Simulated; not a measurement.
# Ru (P6_3/mmc): ballistic conductance, part 2 of 3

Aim: how many channels does Ru (P6_3/mmc) offer at the Fermi level, and how does that depend on direction?

unnamed code; plane-wave DFT, r2SCAN, PAW files; ballistic transport by layer matching (Landauer), zero bias.

So far, lead conductance per cell (G₀): step 3 (current along the normal of (001)) 1.35.

### Step 4. Current along the normal of (100)

The cell is set up so that its first two vectors span the (100) plane. A perfect crystal passes every channel, so the count of right-moving states at the Fermi level is the result.

System of this step: Ru. Symmetry: P6_3/mmc, No. 194, hexagonal system. The conventional cell has a = 2.706 Å, b = 2.706 Å, c = 4.282 Å, α = 90.00°, β = 90.00°, γ = 120.00°. Nearest to Ru lie 12 Ru at 2.65 to 2.71 Å. built on the (1 0 0) plane.

input.yaml

```yaml
crystal:
  lattice:
    - [2.7058, 0.0, 0.0]
    - [0.0, 4.2819, 0.0]
    - [0.0, 0.0, 4.6865830751]
  atoms:
    - { symbol: Ru, position: [0.5, 0.75, 0.1666666667] }
    - { symbol: Ru, position: [0.0, 0.25, 0.3333333333] }
    - { symbol: Ru, position: [0.0, 0.75, 0.6666666667] }
    - { symbol: Ru, position: [0.5, 0.25, 0.8333333333] }
hamiltonian:
  xc: r2scan
scf:
  occupations: { method: methfessel_paxton, width: 0.05 }
kpoints:
  mp_grid: { grid: [15, 9, 9] }
output:
  transmission:
    leads: [[0, 0]]
    kmesh: [30, 20]
    e_range: [-0.27, 0.27]
    de: 0.036
```

Command:

```bash
dft run input.yaml --threads 4 --pin off --max-ram 9216MiB --backend cpu --events-out ev --progress --plain --runs-dir out
```

Numbers of over 12 decimals in the logs are rounded to 6 here.

The log of the run:

```text
[...]
Crystal: 4 atoms, lattice volume = 54.299 Å³
Basis set: ecut = 500 eV, 1383 PW (Γ), exchange–correlation on 80×128×144 points (64 copies of the dense FFT grid, shifted against one another)
Bands: 39, of which v1, the nominal top of the filled ones, is band 32 counted from 1 (31 counted from 0)
Symmetry: 16 space group operations
[...]
k-points: 200 of 1215
[...]
SCF iter   1: F=—  HF=-23562.778469 eV  |F-HF|=—  |Δ(HF+E_count)|=         —  Δρ=1.10e-2  dr2=2.03e-2  dr2_τ=2.85e-2  ethr=1.77e-3  ⟨swp⟩=5.8  Hψ=27038  notcnv=0  defer=23
[...]
SCF iter   6: F=-23562.827837 eV  HF=-23562.827837 eV  |F-HF|=1.73e-8  |Δ(HF+E_count)|=   2.60e-7  S|Δr|=    0.00e0  Δρ=8.38e-6  dr2=2.10e-8  dr2_τ=6.23e-9  ethr=1.56e-10  ⟨swp⟩=7.0  Hψ=26490  notcnv=0
SCF 1 converged in 6 iterations: F = -23562.827837 eV  dr2 = 2.10e-8
[...]
transmission: 198 of 1936 steps passed
transmission: 396 of 1936 steps passed
[...]
transmission: 1936 of 1936 steps passed
SCF converged after 6 iterations
[...]
Free energy (F): -23562.827837 eV
[...]
Internal energy: -23562.828157 eV  (E = F + TS)
E sigma→0 (E₀):  -23562.827917 eV
Entropy (-TS):   0.000320 eV (0.080 meV/atom)
Fermi energy:    23.386079 eV
[...]
--- Band table (eV; the first three rows and the last of 200) ---
  k-point 0: bands = [... 28 lower, 21.5234, 21.8161, 21.9300, 21.9337, 24.6219, 24.6261, 24.7455, 24.8685, ... 3 higher]
  k-point 1: bands = [... 28 lower, 21.4820, 21.7433, 21.8143, 21.8598, 23.5208, 24.6718, 24.7055, 25.1216, ... 3 higher]
  k-point 2: bands = [... 28 lower, 21.4482, 21.5266, 21.6624, 21.7449, 22.6732, 24.2485, 24.6510, 24.7882, ... 3 higher]
  k-point 199: bands = [... 28 lower, 23.2056, 23.2842, 24.2121, 24.3065, 25.0319, 25.0479, 25.0923, 25.1102, ... 3 higher]
--- Transmission ---
  basis      : 119 plane waves across, 11 finite elements along
  points     : 176, standing for a mesh of 30 x 20
[...]
crystal 0  : Ru4, at the sites [0, 0], period 4.6866 Å: whole cells are its period
[...]
filled         : 18.6 meV under the level at which it is neutral
    channels       : 2.096667e0 a spin
[...]
slowest decay  : 0.0111 /Å at (0.3667, 0.4000)
```

Run time: 6.6 min. Hardware: 4 threads of Arm Neoverse V2, shared host; peak memory 0.68 GiB.

Numbers from this step:

```
free energy                                : -23562.8278 eV
energy at zero smearing                    : -23562.8279 eV
Fermi energy                               : 23.39 eV
cell area                                  : 11.59 Å²
ballistic conductance of the lead          : 1.41e15 S/m²
estimated errors of the lead's conductance : 0, 3.9, 0 % (band edges, k-mesh, distance from neutral)
lead conductance per cell                  : 2.109 G₀
```

Per spin. The open channels, zone mean, lead by energy, zero at the Fermi level:

```tsv
energy (eV)	open channels, zone mean, lead
-0.270	2.1
-0.234	2.17
-0.198	2.15
-0.162	2.13
-0.126	2.12
-0.090	2.13
-0.054	2.12
-0.018	2.09
0.018	2.10
0.054	2.10
0.090	2.09
0.126	2.13
0.162	2.12
0.198	2.13
0.234	2.10
0.270	2.17
```

Open channels over k1 and k2. At -0.0180 eV from the Fermi level (the log's summary may quote the solved energy on the other side of it).

Values, 12 rows by 16 columns, each cell a mean:
```
2.00 2.00 0.69 0.00 0.00 0.00 0.60 1.00 1.00 1.00 0.13 0.00 0.00 0.11 1.52 2.00
3.60 3.12 1.73 0.13 0.83 1.36 2.53 3.12 3.40 2.76 2.03 1.15 0.37 0.53 2.48 3.60
3.08 3.40 2.09 1.83 2.57 3.00 3.07 4.00 4.00 3.60 3.00 2.89 2.23 1.64 2.92 3.40
1.67 1.72 1.00 2.07 3.00 3.00 3.00 3.53 4.32 3.07 3.00 3.00 2.80 1.33 1.08 2.20
0.47 1.00 1.07 2.11 3.00 3.00 3.01 3.63 4.00 3.17 3.00 3.00 2.80 1.44 1.00 1.00
0.47 1.00 1.33 2.27 3.00 3.00 3.07 4.00 4.00 3.60 3.00 3.00 2.80 1.87 1.00 1.00
0.47 1.00 1.20 2.19 3.00 3.00 3.04 3.81 4.00 3.39 3.00 3.00 2.80 1.65 1.00 1.00
0.87 1.24 1.00 2.07 3.00 3.00 3.00 3.53 4.11 3.07 3.00 3.00 2.80 1.33 1.03 1.40
2.47 2.68 1.16 2.39 3.00 3.00 3.04 3.81 4.21 3.39 3.00 3.00 2.92 1.53 1.77 3.00
4.00 3.68 2.53 0.40 1.45 2.31 3.04 3.81 4.00 3.39 2.73 2.04 0.75 1.07 3.25 4.00
2.40 2.24 1.12 0.00 0.15 0.25 1.08 1.51 1.60 1.41 0.57 0.20 0.05 0.21 1.87 2.40
3.20 2.24 0.11 0.00 0.00 0.00 0.96 1.60 1.60 1.60 0.21 0.00 0.00 0.00 0.64 3.20
```
Columns: k1 (b1) from -0.5 to 0.467; rows upwards: k2 (b2) from -0.5 to 0.45.

K parallel (0, 0); listed up to 1.5 Å⁻¹. Im kz of the slowest decaying states against energy, zero at the Fermi level:

```tsv
energy (eV)	decay 1 (Å⁻¹)	decay 2 (Å⁻¹)	decay 3 (Å⁻¹)	decay 4 (Å⁻¹)
-0.270	0.423	0.447	0.491	0.597
-0.234	0.427	0.449	0.497	0.605
-0.198	0.431	0.451	0.502	0.614
-0.162	0.435	0.453	0.507	0.622
-0.126	0.439	0.454	0.512	0.629
-0.090	0.442	0.455	0.516	0.632
-0.054	0.446	0.456	0.521	0.634
-0.018	0.45	0.457	0.525	0.637
0.018	0.454	0.457	0.530	0.640
0.054	0.457	0.457	0.534	0.642
0.090	0.457	0.461	0.538	0.644
0.126	0.456	0.465	0.542	0.647
0.162	0.455	0.469	0.545	0.649
0.198	0.454	0.472	0.549	0.652
0.234	0.453	0.476	0.553	0.654
0.270	0.451	0.480	0.556	0.656
```

The ballistic conductance of the lead is 1.4e15 S/m², 14 % under the 1.6e15 S/m² of the last finished run.

### Step 5. Current along the normal of (110)

The cell is set up so that its first two vectors span the (110) plane. A perfect crystal passes every channel, so the count of right-moving states at the Fermi level is the result.

This run holds the same structure in another cell (a 2.706 → 4.282 Å, b 4.282 → 4.687 Å, c 4.687 → 2.706 Å).

input.yaml

```yaml
crystal:
  lattice:
    - [4.2819, 0.0, 0.0]
    - [0.0, 4.6865830751, 0.0]
    - [0.0, 0.0, 2.7058]
  atoms:
    - { symbol: Ru, position: [0.25, 0.3333333333, 0.0] }
    - { symbol: Ru, position: [0.75, 0.6666666667, 0.0] }
    - { symbol: Ru, position: [0.75, 0.1666666667, 0.5] }
    - { symbol: Ru, position: [0.25, 0.8333333333, 0.5] }
hamiltonian:
  xc: r2scan
scf:
  occupations: { method: methfessel_paxton, width: 0.05 }
kpoints:
  mp_grid: { grid: [9, 9, 15] }
output:
  transmission:
    leads: [[0, 0]]
    kmesh: [20, 18]
    e_range: [-0.27, 0.27]
    de: 0.036
```

The log of the run:

```text
[...]
Crystal: 4 atoms, lattice volume = 54.299 Å³
Basis set: ecut = 500 eV, 1383 PW (Γ), exchange–correlation on 128×144×80 points (64 copies of the dense FFT grid, shifted against one another)
Bands: 39, of which v1, the nominal top of the filled ones, is band 32 counted from 1 (31 counted from 0)
Symmetry: 16 space group operations
[...]
k-points: 200 of 1215
[...]
SCF iter   1: F=—  HF=-23562.778578 eV  |F-HF|=—  |Δ(HF+E_count)|=         —  Δρ=1.10e-2  dr2=2.03e-2  dr2_τ=2.85e-2  ethr=1.77e-3  ⟨swp⟩=5.8  Hψ=27162  notcnv=0  defer=22
[...]
SCF iter   6: F=-23562.827837 eV  HF=-23562.827837 eV  |F-HF|=1.74e-8  |Δ(HF+E_count)|=   2.60e-7  S|Δr|=    0.00e0  Δρ=8.41e-6  dr2=2.11e-8  dr2_τ=6.36e-9  ethr=1.56e-10  ⟨swp⟩=7.0  Hψ=26476  notcnv=0
SCF 1 converged in 6 iterations: F = -23562.827837 eV  dr2 = 2.11e-8
[...]
transmission: 88 of 880 steps passed
transmission: 176 of 880 steps passed
[...]
transmission: 880 of 880 steps passed
SCF converged after 6 iterations
[...]
Free energy (F): -23562.827837 eV
[...]
Internal energy: -23562.828157 eV  (E = F + TS)
E sigma→0 (E₀):  -23562.827917 eV
Entropy (-TS):   0.000320 eV (0.080 meV/atom)
Fermi energy:    23.386079 eV
[...]
--- Band table (eV; the first three rows and the last of 200) ---
  k-point 0: bands = [... 28 lower, 21.5234, 21.8161, 21.9300, 21.9337, 24.6219, 24.6261, 24.7455, 24.8685, ... 3 higher]
  k-point 1: bands = [... 28 lower, 21.4915, 21.8213, 21.8294, 21.8368, 23.4836, 24.6702, 24.9113, 25.1415, ... 3 higher]
  k-point 2: bands = [... 28 lower, 21.4240, 21.5300, 21.8039, 21.8787, 22.6601, 24.7820, 24.7832, 24.9542, ... 3 higher]
  k-point 199: bands = [... 28 lower, 23.2056, 23.2842, 24.2121, 24.3065, 25.0319, 25.0479, 25.0923, 25.1102, ... 3 higher]
--- Transmission ---
  basis      : 207 plane waves across, 8 finite elements along
  points     : 110, standing for a mesh of 20 x 18
[...]
crystal 0  : Ru4, at the sites [0, 0], period 2.7058 Å: whole cells are its period
[...]
filled         : 14.7 meV under the level at which it is neutral
    channels       : 3.866667e0 a spin
[...]
slowest decay  : 0.0313 /Å at (0.4500, 0.2222)
```

The job ended after 13 min (4 threads; peak memory 0.86 GiB).

This step gave:

| Quantity | Value |
| --- | --- |
| cell area | 20.07 Å² |
| ballistic conductance of the lead | 1.47e15 S/m² |
| estimated errors of the lead's conductance | 0, 5.1, 0.1 % (band edges, k-mesh, distance from neutral) |
| lead conductance per cell | 3.811 G₀ |

Per spin. Open channels, zone mean, lead against energy, zero at the Fermi level:

```tsv
energy (eV)	open channels, zone mean, lead
-0.270	3.76
-0.234	3.87
-0.198	3.89
-0.162	3.86
-0.126	3.84
-0.090	3.69
-0.054	3.81
-0.018	3.76
0.018	3.87
0.054	3.84
0.090	3.76
0.126	3.78
0.162	3.86
0.198	3.91
0.234	3.89
0.270	3.98
```

Open channels over k1 and k2. At -0.0180 eV from the Fermi level (the log's summary may quote the solved energy on the other side of it).

Values, 12 rows by 16 columns, each cell a mean:
```
3.60 2.00 3.40 5.67 6.67 6.13 5.33 5.87 6.00 5.73 5.33 6.40 6.53 5.33 2.93 2.00
3.60 2.00 2.60 5.40 5.20 4.67 4.67 5.20 5.33 5.07 4.67 4.67 5.47 4.80 2.40 2.00
0.07 0.33 1.93 4.87 4.60 4.33 4.33 4.33 4.33 4.33 4.33 4.33 4.80 4.40 1.40 0.33
1.27 1.00 2.20 4.33 3.80 3.00 3.00 3.00 3.00 3.00 3.00 3.00 4.13 4.00 1.80 1.00
1.80 1.00 2.80 4.00 4.00 3.73 3.73 4.00 4.00 4.00 3.60 3.87 4.00 4.00 2.20 1.00
1.80 1.00 2.80 4.00 4.13 4.40 4.00 4.00 4.00 4.00 4.00 4.53 4.00 4.00 2.20 1.00
1.80 1.00 2.80 4.00 4.00 3.87 3.87 4.00 4.00 4.00 3.80 3.93 4.00 4.00 2.20 1.00
1.80 1.00 2.40 3.87 3.87 3.20 3.20 3.33 3.33 3.33 3.13 3.27 4.00 3.73 1.93 1.00
0.13 0.67 2.07 5.13 4.20 3.67 3.67 3.67 3.67 3.67 3.67 3.67 4.60 4.60 1.60 0.67
2.40 1.33 2.33 5.13 5.00 5.00 5.00 5.00 5.00 5.00 5.00 5.00 5.13 4.60 2.00 1.33
3.60 2.00 3.00 5.53 6.13 5.07 4.67 5.73 6.00 5.47 4.67 5.20 6.27 5.07 2.67 2.00
3.60 2.00 4.20 5.93 7.73 7.20 6.00 6.00 6.00 6.00 6.00 7.60 7.33 5.87 3.47 2.00
```
Columns: k1 (b1) from -0.5 to 0.45; rows upwards: k2 (b2) from -0.5 to 0.444.

K parallel (0, 0); listed up to 1.5 Å⁻¹. Im kz of the slowest decaying states against energy, zero at the Fermi level:

```tsv
energy (eV)	decay 1 (Å⁻¹)	decay 2 (Å⁻¹)	decay 3 (Å⁻¹)	decay 4 (Å⁻¹)
-0.270	0.297	0.328	0.392	0.549
-0.234	0.298	0.329	0.394	0.551
-0.198	0.298	0.330	0.397	0.552
-0.162	0.298	0.332	0.399	0.554
-0.126	0.297	0.332	0.401	0.555
-0.090	0.296	0.333	0.403	0.556
-0.054	0.295	0.334	0.404	0.558
-0.018	0.293	0.335	0.405	0.559
0.018	0.290	0.335	0.406	0.560
0.054	0.288	0.335	0.407	0.562
0.090	0.284	0.336	0.408	0.563
0.126	0.281	0.336	0.408	0.564
0.162	0.277	0.336	0.408	0.566
0.198	0.272	0.336	0.408	0.567
0.234	0.268	0.336	0.408	0.568
0.270	0.263	0.335	0.407	0.569
```

The ballistic conductance of the lead is 1.5e15 S/m², 4.3 % over the 1.4e15 S/m² of the last finished run, within the error estimates, leads' steps apart, of 3.9 and 5.1 %.

### Step 6. Current along the normal of (102)

The cell is set up so that its first two vectors span the (102) plane. A perfect crystal passes every channel, so the count of right-moving states at the Fermi level is the result.

This run holds the same structure in another cell (a 4.282 → 6.348 Å, b 4.687 → 2.706 Å, c 2.706 → 4.282 Å, β 90.0 → 47.6°).

input.yaml

```yaml
crystal:
  lattice:
    - [6.3481279548, 0.0, 0.0]
    - [0.0, 2.7058, 0.0]
    - [2.8882007012, 0.0, 3.1611650257]
  atoms:
    - { symbol: Ru, position: [0.6666666667, 0.0, 0.0833333333] }
    - { symbol: Ru, position: [0.8333333333, 0.5, 0.4166666667] }
    - { symbol: Ru, position: [0.1666666667, 0.5, 0.5833333333] }
    - { symbol: Ru, position: [0.3333333333, 0.0, 0.9166666667] }
hamiltonian:
  xc: r2scan
scf:
  occupations: { method: methfessel_paxton, width: 0.05 }
kpoints:
  mp_grid: { grid: [9, 15, 13] }
output:
  transmission:
    leads: [[0, 0]]
    kmesh: [18, 30]
    e_range: [-0.27, 0.27]
    de: 0.036
```

The log of the run:

```text
Warning: crystal.symmetry: narrowed to the stabiliser of the k-point mesh — unitary ops 16 → 8; excluded 8 operations that carry a point of the 9×15×13 mesh (shift [0, 0, 0]) off the mesh (the run samples exactly the mesh kpoints.mp_grid names, as under crystal.symmetry.detect: false, and its converged state has the mesh's symmetry, not the crystal's; ε∞, the Born charges and the force constants of a linear response (`dielectric:` by the response, `phonons.method: dfpt`) are averaged over those of the crystal's operations that the state keeps within a tolerance, where `mesh_tensors`, `unaveraged_element` or `gamma_mean_max_change_ev_ang2` stands beside them; [rest of the remark cut]
[...]
Crystal: 4 atoms, lattice volume = 54.299 Å³
Basis set: ecut = 500 eV, 1383 PW (Γ), exchange–correlation on 192×80×128 points (64 copies of the dense FFT grid, shifted against one another)
Bands: 39, of which v1, the nominal top of the filled ones, is band 32 counted from 1 (31 counted from 0)
Symmetry: 8 space group operations
k-points: 472 of 1755
[...]
SCF iter   1: F=—  HF=-23562.771912 eV  |F-HF|=—  |Δ(HF+E_count)|=         —  Δρ=1.09e-2  dr2=1.97e-2  dr2_τ=2.83e-2  ethr=1.77e-3  ⟨swp⟩=5.8  Hψ=63327  notcnv=0  defer=46
[...]
SCF iter   6: F=-23562.822207 eV  HF=-23562.822207 eV  |F-HF|=1.57e-8  |Δ(HF+E_count)|=   2.75e-7  S|Δr|=    0.00e0  Δρ=8.16e-6  dr2=1.91e-8  dr2_τ=5.85e-9  ethr=1.56e-10  ⟨swp⟩=6.9  Hψ=62393  notcnv=0
SCF 1 converged in 6 iterations: F = -23562.822207 eV  dr2 = 1.91e-8
[...]
transmission: 128 of 1280 steps passed
transmission: 256 of 1280 steps passed
[...]
transmission: 1280 of 1280 steps passed
SCF converged after 6 iterations
[...]
Free energy (F): -23562.822207 eV
[...]
Internal energy: -23562.822048 eV  (E = F + TS)
E sigma→0 (E₀):  -23562.822167 eV
Entropy (-TS):   -0.000159 eV (-0.040 meV/atom)
Fermi energy:    23.386880 eV
[...]
--- Band table (eV; the first three rows and the last of 472) ---
  k-point 0: bands = [... 28 lower, 21.5255, 21.8167, 21.9320, 21.9343, 24.6244, 24.6270, 24.7462, 24.8721, ... 3 higher]
  k-point 1: bands = [... 28 lower, 21.7682, 21.9934, 22.0036, 22.1650, 23.7669, 24.6527, 24.7830, 25.1583, ... 3 higher]
  k-point 2: bands = [... 28 lower, 21.6443, 22.1873, 22.2049, 22.8039, 22.9079, 24.5273, 24.6997, 24.7169, ... 3 higher]
  k-point 471: bands = [... 28 lower, 22.1752, 22.1874, 24.8103, 24.8464, 25.1946, 25.2177, 25.2967, 25.3235, ... 3 higher]
--- Transmission ---
  basis      : 175 plane waves across, 8 finite elements along
  points     : 160, standing for a mesh of 18 x 30
[...]
crystal 0  : Ru4, at the sites [0, 0], period 3.1612 Å: whole cells are its period
[...]
filled         : 20.3 meV under the level at which it is neutral
    channels       : 3.833333e0 a spin
[...]
```

Wall time 13 min (4 threads); peak memory 1.1 GiB.

Numbers from this step:

```yaml
free_energy: -23562.8222 eV
cell_area: 17.18 Å²
ballistic_conductance_of_the_lead: 1.74e15 S/m²
estimated_errors_of_the_lead_s_conductance: 0, 2.1, 0.2 % (band edges, k-mesh, distance from neutral)
lead_conductance_per_cell: 3.855 G₀
```

Per spin. The open channels, zone mean, lead by energy, zero at the Fermi level:

```tsv
energy (eV)	open channels, zone mean, lead
-0.270	4.01
-0.234	3.93
-0.198	3.89
-0.162	3.86
-0.126	3.86
-0.090	3.90
-0.054	3.91
-0.018	3.86
0.018	3.83
0.054	3.82
0.090	3.9
0.126	3.92
0.162	3.84
0.198	3.81
0.234	3.82
0.270	3.79
```

Open channels over k1 and k2. At -0.0180 eV from the Fermi level (the log's summary may quote the solved energy on the other side of it).

Ten even steps from '_' (2.00) to '@' (8.00), each cell a mean:
```
____..------==##++::++##==------..__
____..::::------======------::::..__
______....::::..::==::..::::....____
..________......______......________
++--..............................--
**++--..........................--++
**====--......................--====
**======......................======
@@##++++--::::..::::::..::::--++++##
%%@@%%****====--==--==--====****%%@@
@@@@%%##******++++--++++******##%%@@
@@@@%%****++++====--====++++****%%@@
%%%%**++==--::..::::::..::--==++**%%
##++++==::..................::==++++
**====--......................--====
**++--::......................::--++
**==..............................==
::..........______________..........
______............--............____
____..::::----::======::----::::..__
____..------==##==--==##==------..__
____::------**##--__--##**------::__
```
Columns: k1 (b1) from -0.5 to 0.444; rows upwards: k2 (b2) from -0.5 to 0.467.

K parallel (0, 0); listed up to 1.5 Å⁻¹. The Im kz of the slowest decaying states by energy, zero at the Fermi level:

```tsv
energy (eV)	decay 1 (Å⁻¹)	decay 2 (Å⁻¹)	decay 3 (Å⁻¹)	decay 4 (Å⁻¹)
-0.270	0.294	0.435	0.556	0.589
-0.234	0.290	0.436	0.555	0.595
-0.198	0.285	0.436	0.553	0.599
-0.162	0.280	0.437	0.551	0.604
-0.126	0.0394	0.275	0.438	0.550
-0.090	0.0587	0.269	0.439	0.547
-0.054	0.0723	0.262	0.440	0.545
-0.018	0.0832	0.255	0.441	0.543
0.018	0.0922	0.247	0.442	0.540
0.054	0.0998	0.239	0.443	0.538
0.090	0.106	0.229	0.444	0.535
0.126	0.112	0.219	0.445	0.532
0.162	0.117	0.208	0.446	0.528
0.198	0.121	0.195	0.447	0.525
0.234	0.124	0.181	0.448	0.521
0.270	0.127	0.165	0.449	0.517
```

The ballistic conductance of the lead is 1.7e15 S/m², 18 % over the 1.5e15 S/m² of the last finished run.

### Step 7. Figures of merit

This step: plane-wave DFT, r2SCAN, PAW files; ballistic transport by layer matching (Landauer), zero bias; Drude sums at 300 K from the states by energy.

Numbers from this step:

| Quantity | Value |
| --- | --- |
| neutral level | -0.01637 eV from the run's Fermi level |
| DOS at the Fermi level | 1.557 states/eV a cell |
| DOS at the Fermi level per atom | 0.7785 states/eV an atom |
| plasma energies | 8.604, 8.604, 9.631 eV |
| r.m.s. Fermi speed | 731842 m/s |
| resistivity × relaxation time, principal values | 5.28e-22, 6.61e-22, 6.61e-22 Ω m s |
| resistivity × relaxation time | 6.10e-22 Ω m s |

Conductivity over relaxation time, 300 K, Cartesian axes of the cell (S/(m s)):

```
1512910000000000065536                 -12221                      0
                -12221 1512910000000000065536                    712
                     0                    712 1895640000000000000000
```

Density of states, thermal kernel of 300 K against energy, zero at the neutral level; read off at these points:

energy (eV), density of states, thermal kernel of 300 K (states/eV a cell) and a bar from the least value:
```
    -1.50       2.93 ##################
    -1.35       2.64 ##############
    -1.20       2.09 #######
    -1.05       1.86 ####
    -0.95       1.84 ####
    -0.80       1.83 ####
    -0.65       1.79 ###
    -0.50       1.71 ##
    -0.35       1.65 #
    -0.20       1.60 #
    -0.05       1.56 
     0.00       1.56 
     0.05       1.55 
     0.20       1.55 
     0.35       1.58 
     0.50       1.67 ##
     0.65       1.91 #####
     0.80       2.18 ########
     0.95       2.46 ############
     1.05       2.53 #############
     1.20       2.85 #################
     1.35       3.36 ########################
     1.50       3.84 ##############################
```

The squared plasma energy by chemical potential, zero at the neutral level:

```tsv
chemical potential (eV)	xx = yy (eV²)	zz (eV²)
-1.50	68.8	88.1
-1.40	66.3	90.0
-1.30	64.3	91.0
-1.20	63.0	91.9
-1.10	62.2	92.0
-1.00	62.6	91.6
-0.90	63.4	90.9
-0.80	64.6	90.3
-0.65	66.8	92.6
-0.55	68.1	95.8
-0.45	69.4	99.3
-0.35	70.4	99.9
-0.25	71.4	98.0
-0.15	72.5	95.8
-0.05	73.5	93.7
0.00	74.0	92.8
0.05	74.5	91.8
0.15	75.3	90.0
0.25	76.0	88.4
0.35	76.4	87.1
0.45	76.6	86.1
0.55	76.2	84.5
0.65	75.5	80.7
0.80	74.9	85.2
0.90	74.1	90.3
1.00	72.4	95.9
1.10	70.1	99.2
1.20	68.2	99.4
1.30	67.4	97.1
1.40	66.6	92.6
1.50	64.5	85.6
```

The last column is rho x lambda for a spherical Fermi surface alone. Sharvin, by row:

```tsv
run	G per area (S/m²)	0.75 / (G per area) (Ω m²)
hkl001	1.65e15	4.56e-16
hkl100	1.41e15	5.32e-16
hkl110	1.47e15	5.10e-16
hkl102	1.74e15	4.31e-16
```

(Part 2 of 3 ends here.)

[Logs are printed without paths, hosts, clocks, repeated set-up lines and the standing remarks that a program may print on its own settings, such as how far it seeks lower states.]

[Hosts, paths, dates, database ids (printed as entryN), source tags and the programs' standing remarks are cut or masked in the printed files.]
